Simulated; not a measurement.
# Bands, cutoff and cost in G0W0 for MgF2 (Sellaite), part 2 of 2

How do accuracy and time trade against each other in G0W0 on MgF2 (Sellaite)?

G0W0 on PBE, plane waves, PAW. Known limits of the many-body steps: not at the basis limit; coarse k mesh.

So far. Step 4 (419 empty bands, screening to 200 eV): Against the run with 4×4×6 mesh, 194 empty bands, screening to 120 eV, the gap moves by +0.20 eV. Step 5 (Changing the k mesh: 2×2×4 mesh, 194 empty bands …): Against the run with 4×4×6 mesh, 194 empty bands, screening to 120 eV, the gap moves by +0.02 eV.

## Step 6: Changing the frequency model: 4×4×6 mesh, 194 empty bands, screening to 120 eV, plasmon pole

A plasmon pole stands in for the full frequency dependence of the screening; this run shows what that costs in accuracy.

The input, input.yaml:

```yaml
crystal:
  lattice:
    - [4.625, 0.0, 0.0]
    - [0.0, 4.625, 0.0]
    - [0.0, 0.0, 3.052]
  atoms:
    - { symbol: Mg, position: [0.0, 0.0, 0.0] }
    - { symbol: Mg, position: [0.5, 0.5, 0.5] }
    - { symbol: F, position: [0.303, 0.303, 0.0] }
    - { symbol: F, position: [0.197, 0.803, 0.5] }
    - { symbol: F, position: [0.697, 0.697, 0.0] }
    - { symbol: F, position: [0.803, 0.197, 0.5] }
kpoints:
  mp_grid: { grid: [4, 4, 6] }
hamiltonian:
  xc: pbe
scf:
  occupations: { method: fixed }
gw:
  n_empty_bands: 194
  ecut_chi: 120
  qp_bands: [v2, c2]
  qp_kpoints: band_edges
  screening: { model: godby_needs }
```

On the command line:

```console
$ dft run input.yaml --threads 3 --pin off --max-ram 92160MiB --backend cuda --events-out ev --progress --plain --runs-dir out --devices 1 --max-vram 13GiB
```

Numbers of over 12 decimals in the logs are rounded to 6 here.

What it wrote:

```text
GPUs: using 1 of 1 available (devices: 1).
[...]
GPU FFT provider: cuFFT
GPU libraries: cuBLAS 13.8.2, cuFFT 12.4.0, cuSOLVER 12.3.4
Crystal: 6 atoms, lattice volume = 65.284 Å³
Basis set: ecut = 420 eV, 1259 PW (Γ)
Bands: 30, of which v1, the nominal top of the filled ones, is band 24 counted from 1 (23 counted from 0)
Symmetry: 16 space group operations
[...]
k-points: 24 of 96
[...]
1    26     15.3341    -6.1629    -3.4614   -11.4038  0.8942    17.1220    17.1136  root
[...]
23    23      1.9617   -31.9679     5.3114   -23.9432  0.8323    -0.7865    -0.7515  root
    23    24      1.9617   -31.9679     5.3114   -23.9432  0.8323    -0.7865    -0.7515  root
    23    25     15.7851    -7.2288    -3.7411   -13.0602  0.8940    17.8868    17.8754  root
    23    26     15.7851    -7.2288    -3.7411   -13.0602  0.8940    17.8868    17.8754  root
[key lines of the parts left out:]
SCF converged after 6 iterations
Free energy (F): -7091.070335 eV
Fermi energy:    2.439549 eV
```

Run time: 23 s. Hardware: 1 × NVIDIA H100 80GB HBM3 (shared by 6 runs) with 3 threads of AMD EPYC 7R13 (Zen 3), shared host; peak memory 1.4 GiB.

This step gave:

* bands summed: 218
* plasmon-pole fit frequency: 31.84 eV
* RPA ε∞ on this mesh (eigenvalues): 1.932, 1.932, 1.964
* plane waves in the screening matrix: 189
* G0W0 gap on the mesh: 11.27 eV
* k of the valence top: 0, 0, 0
* k of the conduction bottom: 0, 0, 0
* starting gap on the mesh: 7.135 eV
* least direct G0W0 gap on the computed points: 11.27 eV

Against the run with 4×4×6 mesh, 194 empty bands, screening to 120 eV, the gap moves by +0.03 eV.

## Step 7: Changing the files: 4×4×6 mesh, 194 empty bands, screening to 120 eV, hard PAW files

Other atomic data (hard PAW) test the pseudisation: the cutoff goes from 420 to 1050 eV, with the same valence electrons.

input.yaml, as its differences from that of step 6:

```diff
@@ -16,2 +16,3 @@
   xc: pbe
+  pseudopotentials: { kind: paw, source: dft }
 scf:
@@ -23,2 +24,2 @@
   qp_kpoints: band_edges
-  screening: { model: godby_needs }
+  screening: { model: contour_deformation }
```

What it wrote:

```text
GPUs: using 1 of 1 available (devices: 1).
[...]
GPU FFT provider: cuFFT
GPU libraries: cuBLAS 13.8.2, cuFFT 12.4.0, cuSOLVER 12.3.4
Crystal: 6 atoms, lattice volume = 65.284 Å³
Basis set: ecut = 1050 eV, 5049 PW (Γ)
Bands: 30, of which v1, the nominal top of the filled ones, is band 24 counted from 1 (23 counted from 0)
Symmetry: 16 space group operations
[...]
k-points: 24 of 96
[...]
1    26     15.2626    -6.1674    -3.5046   -11.4303  0.8848    17.0371    17.0209  root
[...]
23    23      1.9031   -31.9665     5.3283   -23.9407  0.8189    -0.8551    -0.7945  root
    23    24      1.9031   -31.9665     5.3283   -23.9407  0.8189    -0.8551    -0.7945  root
    23    25     15.7204    -7.1399    -3.7754   -12.9612  0.8860    17.7882    17.7662  root
    23    26     15.7204    -7.1399    -3.7754   -12.9612  0.8860    17.7882    17.7662  root
[key lines of the parts left out:]
SCF converged after 8 iterations
Free energy (F): -7091.157546 eV
Fermi energy:    2.379683 eV
```

It took 38 s on 1 × NVIDIA H100 80GB HBM3 (shared by 6 runs) with 3 threads; peak memory 1.7 GiB; 46 s of CPU time.

This step gave:

```
bands summed                                 : 218
RPA ε∞ on this mesh (eigenvalues)            : 1.934, 1.934, 1.966
plane waves in the screening matrix          : 189
G0W0 gap on the mesh                         : 11.23 eV
k of the valence top                         : 0, 0, 0
k of the conduction bottom                   : 0, 0, 0
starting gap on the mesh                     : 7.123 eV
least direct G0W0 gap on the computed points : 11.23 eV
```

Against the run with 4×4×6 mesh, 194 empty bands, screening to 120 eV, the gap moves by −0.007 eV.

## Step 8: Convergence and cost

Times are wall times on 1 × NVIDIA H100 80GB HBM3 (shared by 6 runs) with 3 threads of AMD EPYC 7R13 (Zen 3), shared host. The host was busy with other work, so they are no guide to cost.

```
 mesh        files            frequency  bands summed  cutoff (eV)  start (eV)  G0W0 (eV)   time  host memory (GiB)
4×4×6  default PAW  contour deformation            92           60       7.135     11.417  8.5 s                1.1
4×4×6  default PAW  contour deformation           218          120       7.135     11.237   16 s                1.3
4×4×6  default PAW  contour deformation           443          200       7.135     11.437   42 s                2.1
2×2×4  default PAW  contour deformation           218          120       7.134     11.261   12 s                1.1
4×4×6  default PAW         plasmon pole           218          120       7.135     11.269   23 s                1.4
4×4×6     hard PAW  contour deformation           218          120       7.123     11.230   38 s                1.7
```

How the two edges are built up, in eV (the quasiparticle level is the starting level plus Σx plus Σc less Vxc):

```
      run               edge  start      Σx     Σc     Vxc     Z     QP
 92 bands        valence top   2.44  -32.47   5.34  -24.42  0.83  -0.27
 92 bands  conduction bottom   9.57   -7.49  -3.04  -12.10  0.90  11.14
218 bands        valence top   2.44  -32.47   5.42  -24.42  0.82  -0.19
218 bands  conduction bottom   9.57   -7.49  -3.14  -12.10  0.89  11.05
443 bands        valence top   2.44  -32.47   5.23  -24.42  0.81  -0.38
443 bands  conduction bottom   9.57   -7.49  -3.13  -12.10  0.89  11.06
```

## Step 9: Results

| Quantity | Value |
| --- | --- |
| 92 bands, 60 eV | 11.417 eV |
| 218 bands, 120 eV | 11.237 eV |
| 443 bands, 200 eV | 11.437 eV |
| mesh and start | 4×4×6, PBE |

From 92 to 443 bands the gap moves by +0.02 eV while the time grows 4.9-fold. Σc changes by −0.11 eV at the valence top and −0.09 eV at the conduction bottom, so the levels themselves move more than the gap between them. The gap turns back along the series, so no limit is drawn from it. On the 2×2×4 mesh in place of 4×4×6 the gap differs by +0.02 eV, of which −0.001 eV is already in the start. The plasmon-pole model gives +0.03 eV against contour deformation, 1 % of the correction, and saved no time in this program. Hard PAW files move the gap by −0.01 eV at equal bands and cutoff, −0.01 eV of it in the start.

[Paths, hosts, dates, memory and timing lines, banners, echoed tables and standing remarks are left out of the program output.]

[Logs are printed without paths, hosts, clocks, repeated set-up lines and the standing remarks that a program may print on its own settings, such as how far it seeks lower states.]

[Runs of the session that timed out or met a known fault of the program may be left out.]

[Cells called generated may have been cut or substituted from an entry of the Crystallography Open Database or the Materials Project.]

[Hosts, paths, dates, database ids (printed as entryN), source tags and the programs' standing remarks are cut or masked in the printed files.]
